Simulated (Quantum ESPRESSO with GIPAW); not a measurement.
# Strain and the 19F shielding in CaF2 (Fluorite)

GIPAW runs (PBEsol, plane-wave PAW from pslibrary 1.0.0 recipes, cutoffs 55 and 330 Ry, one 6×6×6 mesh for all shielding runs; Quantum ESPRESSO with GIPAW, a patched development version; no spin-orbit coupling, no macroscopic shape term) on CaF2 (Fluorite), space group Fm-3m before straining. The cell below is strained along the z axis of the cell given, with the other two held, and the atoms were let relax in pw.x at each strain but kept their fractional coordinates.

```xyz
3
Lattice="0.0000 2.7310 2.7310 2.7310 0.0000 2.7310 2.7310 2.7310 0.0000" Properties=species:S:1:pos:R:3 pbc="T T T"
Ca    0.0000    0.0000    0.0000
F     4.0965    4.0965    4.0965
F     1.3655    1.3655    1.3655
```

The cell is an entry of the Crystallography Open Database.

The bonds are those of F (atom 2; bound to Ca4). One row is withheld.

```
strain (%)  mean bond (Å)  σ_iso Ca (ppm)  σ_iso F (ppm)
        -2         2.3495         1120.03         199.48
      -1.5         2.3533         1121.58         200.55
        -1         2.3573         1123.12         201.57
         0         2.3651         1126.15         203.54
      +0.5         2.3691         1127.63         204.46
        +1         2.3730               ?              ?
        +2         2.3810         1132.01         207.07
```

**Task.** Fit σ_iso of F against strain, judge whether a straight line is enough, and predict the withheld row at +1 %.

1. With n = 6: Σx = -2.000, Σy = 1216.67, Σx² = 11.5000, Σxy = -384.985.

2. Slope b = (nΣxy − ΣxΣy)/(nΣx² − (Σx)²) = 1.90 ppm per %, intercept a = (Σy − bΣx)/n = 203.41 ppm.

3. Residuals (run less line), in the order of the table: -0.13, -0.01, +0.06, +0.13, +0.10, -0.14 ppm. They bend in one sense; the largest is 1.8 % of the range of σ, so a line serves for most purposes and a parabola takes up the rest: σ = 203.53 + 1.896 x − 0.065 x², with residuals of 0.01 ppm or less.

4. At +1 % (inside the fitted range) the line gives 205.31 ppm and the parabola 205.37 ppm.

5. The run gives:

```
strain (%)  mean bond (Å)  σ_iso Ca (ppm)  σ_iso F (ppm)
        +1         2.3730         1129.09         205.36
```

Prediction less run: the line misses by -0.05 ppm, the parabola by +0.01 ppm. By the parabola, a strain of +1 % changes σ of F by +1.83 ppm and one of −1 % by -1.96 ppm; the mean slope is +1.90 ppm per %, or 2.4 ppm for 0.01 Å of mean bond length. The shift moves the opposite way, scaled by the slope of a reference line. Over the table σ of Ca goes from 1120.03 to 1132.01 ppm. Zero strain is the database's lattice, not this functional's rest cell, and neither cutoff nor mesh was tested for the slopes. The omitted shape term, common to all sites, changes with strain too. This build of gipaw.x prints that it is not audited and that its numbers are no references by themselves.

Wall times in the study that this comes from, which may hold more runs than are used here (PBEsol, CaF2, 3 atoms, k-mesh 6×6×6, cutoff 55 Ry), all on 4 MPI ranks of Arm Neoverse V1, shared host:

| program | run | runs | wall time |
| --- | --- | --- | --- |
| Quantum ESPRESSO's pw.x | SCF | 7 | 7.6 to 16 s each |
| Quantum ESPRESSO's gipaw.x | NMR shieldings | 7 | 54 s to 1.7 min each |

Each time is that of one step. Some steps read the files of earlier runs, which need not all be listed here.

[Banner, clock, file and message-heading lines were taken out of the pw.x and gipaw.x logs.]

[Logs are printed without paths, hosts, clocks, repeated set-up lines and the standing remarks that a program may print on its own settings, such as how far it seeks lower states.]

[Hosts, paths, dates, database ids (printed as entryN), source tags and the programs' standing remarks are cut or masked in the printed files.]

[This study's Quantum ESPRESSO runs used a patched development version (8.0dev).]
